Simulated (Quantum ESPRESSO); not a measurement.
# SiC (Moissanite 3C): potentials for phonons

Wanted: the same phonon run on SiC (Moissanite 3C) at several levels.

Method: DFT LDA, scalar-relativistic, plane waves, PseudoDojo norm-conserving pseudopotentials, in Quantum ESPRESSO 7.5.

Experimental background.

For SiC, 3C polytype (zincblende) (single crystals from silicon oxide and carbon black reaction at 2800 K, annealed in air), “On melting of silicon carbide under pressure” (2012, arxiv:1210.3244) quotes earlier work: lattice constant a (a of cubic 3C-SiC starting crystals) 4.357 Å [Starting-material characterisation; no method, uncertainty or temperature given].

“Infrared properties of SiC particles” (1999, arxiv:astro-ph/9903031) quotes from earlier work for SiC, 3C (beta, cubic zinc blende) (literature average; scatter up to 0.2): ε∞ (high-frequency dielectric constant) 6.49 [average of published experimental values; polytype label garbled in the row, 3C inferred …].

“The effects of helium, strontium, and silver triple ions implanted into SiC” (2023, pmc:10585298) reports for SiC, zincblende 3C (polycrystalline, some 6H present), by Raman spectroscopy, 532 nm (un-implanted polycrystalline wafer, mainly 3C with some 6H): Raman mode (TO, upper component of the split transverse peak) about 794.3 cm⁻¹ [polycrystalline mixed 3C/6H wafer; TO peak is split, unlike ideal 3C].

For SiC, 3C (zinc blende) (high-purity CVD 3C-SiC wafer, 292 K), “Optical properties of silicon carbide for astrophysical applications I. New laboratory infrared reflectance spectra and optical constants” (2008, arxiv:0803.1210) gives, by FTIR reflectance, classical dispersion analysis: infrared mode (TO at Gamma) about 797.5 cm⁻¹ [TO position from reflectance band and dispersion fit; imperfect surface polish].

### 1. Set-up

The structure is cubic, space group F-43m (No. 216). Conventional cell: a = 4.358 Å, b = 4.358 Å, c = 4.358 Å, α = 90.00°, β = 90.00°, γ = 90.00°. Si has 4 C at 1.89 Å nearest. C has 4 Si at 1.89 Å nearest. Farther neighbours are not listed.

Structure file:

```cif
data_structure
_symmetry_space_group_name_H-M 'F-43m'
_symmetry_Int_Tables_number 216
_cell_length_a 4.3580
_cell_length_b 4.3580
_cell_length_c 4.3580
_cell_angle_alpha 90.000
_cell_angle_beta 90.000
_cell_angle_gamma 90.000
_cell_volume 82.77
loop_
_atom_site_label
_atom_site_type_symbol
_atom_site_symmetry_multiplicity
_atom_site_Wyckoff_symbol
_atom_site_fract_x
_atom_site_fract_y
_atom_site_fract_z
_atom_site_occupancy
Si1 Si 4 a 0.00000 0.00000 0.00000 1
C1 C 4 d 0.25000 0.25000 0.75000 1
```

### 2. A probe with smearing

A cheap run with smearing and empty bands tells whether the crystal has a gap, which decides between fixed occupations and smearing later on.

Input file probe.in:

```
&control
   calculation = 'scf'
   prefix = 'x'
   outdir = './tmp'
   pseudo_dir = './pseudo'
   tprnfor = .true.
   tstress = .true.
   verbosity = 'high'
/
&system
   ibrav = 0
   nat = 2
   ntyp = 2
   ecutwfc = 74.0
   occupations = 'smearing'
   smearing = 'gaussian'
   degauss = 0.01
/
&electrons
   conv_thr = 1.0d-07
   mixing_beta = 0.7
   electron_maxstep = 100
/
ATOMIC_SPECIES
 Si     28.0850  Si.upf
 C      12.0110  C.upf
CELL_PARAMETERS angstrom
     0.000000000    2.179000000    2.179000000
     2.179000000    0.000000000    2.179000000
     2.179000000    2.179000000    0.000000000
ATOMIC_POSITIONS crystal
 Si     0.000000000   0.000000000   0.000000000
 C      0.250000000   0.250000000   0.250000000
K_POINTS automatic
 8 8 8 0 0 0
```

Command:

```bash
$ OMP_NUM_THREADS=1 mpirun -n 4 pw.x -nk 4 -in probe.in > probe.out
```

The log of the run:

```text
[banners, grids, parts of the stress and lines that vanish by symmetry left out]
Program PWSCF v.7.5
     Message from routine setup:
     using ibrav=0 with symmetry is DISCOURAGED, use correct ibrav instead
[...]
kinetic-energy cutoff     =      74.0000  Ry
     charge density cutoff     =     296.0000  Ry
     scf convergence threshold =      1.0E-07
[...]
Exchange-correlation= SLA  PW   NOGX NOGC
                           (   1   4   0   0   0   0   0)
[...]
24 Sym. Ops. (no inversion) found
[...]
(     0          1          0      )
                  (     0          0          1      )
[...]
( -0.0000000  1.0000000  0.0000000 )
                  ( -0.0000000  0.0000000  1.0000000 )
[...]
(     1          0         -1      )
                  (     0          0         -1      )
[...]
(  0.0000000  1.0000000 -0.0000000 )
[...]
(     1         -1          0      )
                  (     0         -1          0      )
[...]
(  0.0000000 -0.0000000  1.0000000 )
                  (  0.0000000 -1.0000000  0.0000000 )
[...]
number of k points=    29  Gaussian smearing, width (Ry)=  0.0100
[...]
End of self-consistent calculation
[...]
the Fermi energy is     9.9923 ev
!    total energy              =     -20.63290596 Ry
[...]
convergence has been achieved in   8 iterations
[...]
atom    1 type  1   force =     0.00000000   -0.00000000    0.00000000
     atom    2 type  2   force =    -0.00000000    0.00000000   -0.00000000
[...]
Total force =     0.000000     Total SCF correction =     0.000000
[...]
total   stress  (Ry/bohr**3)                   (kbar)     P=      -52.14
[...]
XML data file, charge density, pseudopotentials, collected wavefunctions

   JOB DONE.
```

Elapsed: 2.2 s, on 4 MPI ranks of Intel Xeon 6975P-C (Granite Rapids), shared host.

Read from the output:

```
volume per atom   : 10.35 Å³
pressure          : -5.214 GPa
gap on the k-mesh : 1.328 eV
```

A gap of 1.3 eV opens on this mesh, so the crystal is taken as an insulator; the start stands at -5.2 GPa.

### 3. Relaxation

Frequencies change by per cents with a per cent of volume, so the structure is first brought to rest at this level of theory.

Input file relax.in:

```
&control
   calculation = 'vc-relax'
   prefix = 'x'
   outdir = './tmp'
   pseudo_dir = './pseudo'
   tprnfor = .true.
   tstress = .true.
   forc_conv_thr = 2.0d-05
   etot_conv_thr = 1.0d-07
   nstep = 40
/
&system
   ibrav = 0
   nat = 2
   ntyp = 2
   ecutwfc = 74.0
   occupations = 'fixed'
   nbnd = 6
/
&electrons
   conv_thr = 1.0d-11
   mixing_beta = 0.7
   electron_maxstep = 100
/
&ions
/
&cell
   press_conv_thr = 0.2
/
ATOMIC_SPECIES
 Si     28.0850  Si.upf
 C      12.0110  C.upf
CELL_PARAMETERS angstrom
     0.000000000    2.179000000    2.179000000
     2.179000000    0.000000000    2.179000000
     2.179000000    2.179000000    0.000000000
ATOMIC_POSITIONS crystal
 Si     0.000000000   0.000000000   0.000000000
 C      0.250000000   0.250000000   0.250000000
K_POINTS automatic
 10 10 10 0 0 0
```

Command:

```bash
$ OMP_NUM_THREADS=1 mpirun -n 4 pw.x -nk 4 -in relax.in > relax.out
```

The log of the run:

```text
[banners, grids, parts of the stress and lines that vanish by symmetry left out]
[banner, memory and clock lines left out]
Program PWSCF v.7.5

[...]
kinetic-energy cutoff     =      74.0000  Ry
     charge density cutoff     =     296.0000  Ry
     scf convergence threshold =      1.0E-11
[...]
energy convergence thresh.=      1.0E-07
     force convergence thresh. =      2.0E-05
     press convergence thresh. =      2.0E-01
     Exchange-correlation= SLA  PW   NOGX NOGC
                           (   1   4   0   0   0   0   0)
[...]
24 Sym. Ops. (no inversion) found
[...]
number of k points=    47
[...]
End of self-consistent calculation
[...]
highest occupied, lowest unoccupied level (ev):     9.2530   10.5811
!    total energy              =     -20.63298463 Ry
[...]
convergence has been achieved in  17 iterations
[...]
atom    1 type  1   force =     0.00000000    0.00000000    0.00000000
     atom    2 type  2   force =    -0.00000000    0.00000000    0.00000000
     Total force =     0.000000     Total SCF correction =     0.000000
[...]
total   stress  (Ry/bohr**3)                   (kbar)     P=      -52.27
[...]
number of bfgs steps    =   0
[...]
CELL_PARAMETERS (angstrom)
[...]
ATOMIC_POSITIONS (crystal)
Si               0.0000000000        0.0000000000        0.0000000000
C                0.2500000000        0.2500000000        0.2500000000
[...]
New effective cutoffs (rho, wfc):  300.43   75.33
[...]
End of self-consistent calculation
[...]
highest occupied, lowest unoccupied level (ev):     9.5908   10.8973
!    total energy              =     -20.63356406 Ry
[...]
convergence has been achieved in  10 iterations
[...]
atom    1 type  1   force =    -0.00000000   -0.00000000    0.00000000
     atom    2 type  2   force =     0.00000000    0.00000000    0.00000000
     Total force =     0.000000     Total SCF correction =     0.000000
[...]
total   stress  (Ry/bohr**3)                   (kbar)     P=        7.33
[...]
number of bfgs steps    =   1
[...]
CELL_PARAMETERS (angstrom)
[...]
ATOMIC_POSITIONS (crystal)
Si              -0.0000000000        0.0000000000       -0.0000000000
C                0.2500000000        0.2500000000        0.2500000000
[...]
New effective cutoffs (rho, wfc):  299.78   75.16
[...]
End of self-consistent calculation
[...]
highest occupied, lowest unoccupied level (ev):     9.5494   10.8586
!    total energy              =     -20.63357471 Ry
[...]
convergence has been achieved in  10 iterations
[...]
atom    1 type  1   force =     0.00000000   -0.00000000    0.00000000
     atom    2 type  2   force =    -0.00000000    0.00000000   -0.00000000
     Total force =     0.000000     Total SCF correction =     0.000000
[...]
total   stress  (Ry/bohr**3)                   (kbar)     P=       -0.24
[...]
number of bfgs steps    =   2
[...]
small trust_radius: resetting bfgs history
[...]
CELL_PARAMETERS (angstrom)
[...]
ATOMIC_POSITIONS (crystal)
Si              -0.0000000000        0.0000000000       -0.0000000000
C                0.2500000000        0.2500000000        0.2500000000
[...]
New effective cutoffs (rho, wfc):  299.81   75.17
[...]
End of self-consistent calculation
[...]
highest occupied, lowest unoccupied level (ev):     9.5510   10.8601
!    total energy              =     -20.63357472 Ry
[...]
convergence has been achieved in   7 iterations
[...]
atom    1 type  1   force =     0.00000000   -0.00000000    0.00000000
     atom    2 type  2   force =    -0.00000000    0.00000000   -0.00000000
     Total force =     0.000000     Total SCF correction =     0.000000
[...]
total   stress  (Ry/bohr**3)                   (kbar)     P=        0.04
[...]
bfgs converged in   4 scf cycles and   3 bfgs steps
[...]
End of BFGS Geometry Optimization
     Final enthalpy           =     -20.6335747177 Ry
     File ./tmp/x.bfgs deleted, as requested
[...]
CELL_PARAMETERS (angstrom)
[...]
ATOMIC_POSITIONS (crystal)
Si              -0.0000000000        0.0000000000       -0.0000000000
C                0.2500000000        0.2500000000        0.2500000000
[...]
Final scf calculation at the relaxed structure.
[...]
kinetic-energy cutoff     =      74.0000  Ry
     charge density cutoff     =     296.0000  Ry
     scf convergence threshold =      1.0E-13
[...]
press convergence thresh. =      2.0E-01
     Exchange-correlation= SLA  PW   NOGX NOGC
                           (   1   4   0   0   0   0   0)
[...]
24 Sym. Ops. (no inversion) found
[...]
number of k points=    47
[...]
c_bands:  1 eigenvalues not converged
     c_bands:  1 eigenvalues not converged
     c_bands:  1 eigenvalues not converged
     c_bands:  1 eigenvalues not converged
[...]
End of self-consistent calculation
[...]
highest occupied, lowest unoccupied level (ev):     9.5508   10.8601
!    total energy              =     -20.63350393 Ry
[...]
convergence has been achieved in  17 iterations
[...]
atom    1 type  1   force =    -0.00000000    0.00000000    0.00000000
     atom    2 type  2   force =     0.00000000   -0.00000000   -0.00000000
     Total force =     0.000000     Total SCF correction =     0.000000
[...]
total   stress  (Ry/bohr**3)                   (kbar)     P=       -0.56
[...]
XML data file, charge density, pseudopotentials, collected wavefunctions
```

Elapsed: 7.4 s, on 4 MPI ranks.

Relaxation path:

| step | energy less that of the first step (eV) | largest force (eV/Å) | pressure (GPa) | volume (Å³) |
| --- | --- | --- | --- | --- |
| 1 | 0.0000 | 0.0000 | -5.23 | 20.69 |
| 2 | -0.0079 | 0.0000 | 0.73 | 20.15 |
| 3 | -0.0080 | 0.0000 | -0.02 | 20.21 |
| 4 | -0.0080 | 0.0000 | 0.00 | 20.21 |
| 5 | -0.0071 | 0.0000 | -0.06 | 20.21 |

| conventional cell, symmetrised | before | after | change |
| --- | --- | --- | --- |
| a (Å) | 4.358 | 4.324 | -0.8 % |
| b (Å) | 4.358 | 4.324 | -0.8 % |
| c (Å) | 4.358 | 4.324 | -0.8 % |
| volume (Å³/atom) | 10.35 | 10.10 | -2.3 % |

The relaxed structure:

```
CELL_PARAMETERS angstrom
0.00000 2.16190 2.16190
2.16190 0.00000 2.16190
2.16190 2.16190 0.00000
ATOMIC_POSITIONS crystal
Si 0.00000 0.00000 0.00000
C 0.25000 0.25000 0.25000
```

The last row of the table of steps is pw.x's closing run on a basis chosen anew for the final cell, so its energy can jump.

Read from the output:

```yaml
volume_per_atom: 10.10 Å³
pressure: -0.05600 GPa
gap_on_the_k_mesh: 1.309 eV
```

The volume changes by -2.3 % from the cell with which this run began.

### 4. Self-consistent run for the response

The response is built on this ground state, so it is converged far tighter than an energy would need. With a gap, occupations are fixed, which also allows the response to an electric field.

Input file scf.in:

```
&control
   calculation = 'scf'
   prefix = 'x'
   outdir = './tmp'
   pseudo_dir = './pseudo'
   tprnfor = .true.
   tstress = .true.
/
&system
   ibrav = 0
   nat = 2
   ntyp = 2
   ecutwfc = 74.0
   occupations = 'fixed'
   nbnd = 6
/
&electrons
   conv_thr = 1.0d-12
   mixing_beta = 0.7
   electron_maxstep = 100
/
ATOMIC_SPECIES
 Si     28.0850  Si.upf
 C      12.0110  C.upf
CELL_PARAMETERS angstrom
     0.000000000    2.161898294    2.161898294
     2.161898294    0.000000000    2.161898294
     2.161898294    2.161898294    0.000000000
ATOMIC_POSITIONS crystal
 Si     0.000000000   0.000000000   0.000000000
 C      0.250000000   0.250000000   0.250000000
K_POINTS automatic
 10 10 10 0 0 0
```

Command:

```bash
$ OMP_NUM_THREADS=1 mpirun -n 4 pw.x -nk 4 -in scf.in > scf.out
```

The log of the run:

```text
[banners, grids, parts of the stress and lines that vanish by symmetry left out]
[banner, memory and clock lines left out]
Program PWSCF v.7.5

[...]
kinetic-energy cutoff     =      74.0000  Ry
     charge density cutoff     =     296.0000  Ry
     scf convergence threshold =      1.0E-12
[...]
Exchange-correlation= SLA  PW   NOGX NOGC
                           (   1   4   0   0   0   0   0)
[...]
24 Sym. Ops. (no inversion) found
[...]
number of k points=    47
[...]
End of self-consistent calculation
[...]
highest occupied, lowest unoccupied level (ev):     9.5508   10.8601
!    total energy              =     -20.63350393 Ry
[...]
convergence has been achieved in  12 iterations
[...]
atom    1 type  1   force =    -0.00000000   -0.00000000   -0.00000000
     atom    2 type  2   force =     0.00000000   -0.00000000   -0.00000000
     Total force =     0.000000     Total SCF correction =     0.000000
[...]
total   stress  (Ry/bohr**3)                   (kbar)     P=       -0.56
[...]
XML data file, charge density, pseudopotentials, collected wavefunctions
```

Elapsed: 2.7 s, on 4 MPI ranks; 9.5 s of CPU time.

The cell stands at -0.056 GPa, close enough for phonons.

(Continued in part 2 of 3.)

[Host names and launcher messages were left out of these logs when they were recorded.]

[Logs are printed without paths, hosts, clocks, repeated set-up lines and the standing remarks that a program may print on its own settings, such as how far it seeks lower states.]

[Hosts, paths, dates, database ids (printed as entryN), source tags and the programs' standing remarks are cut or masked in the printed files.]
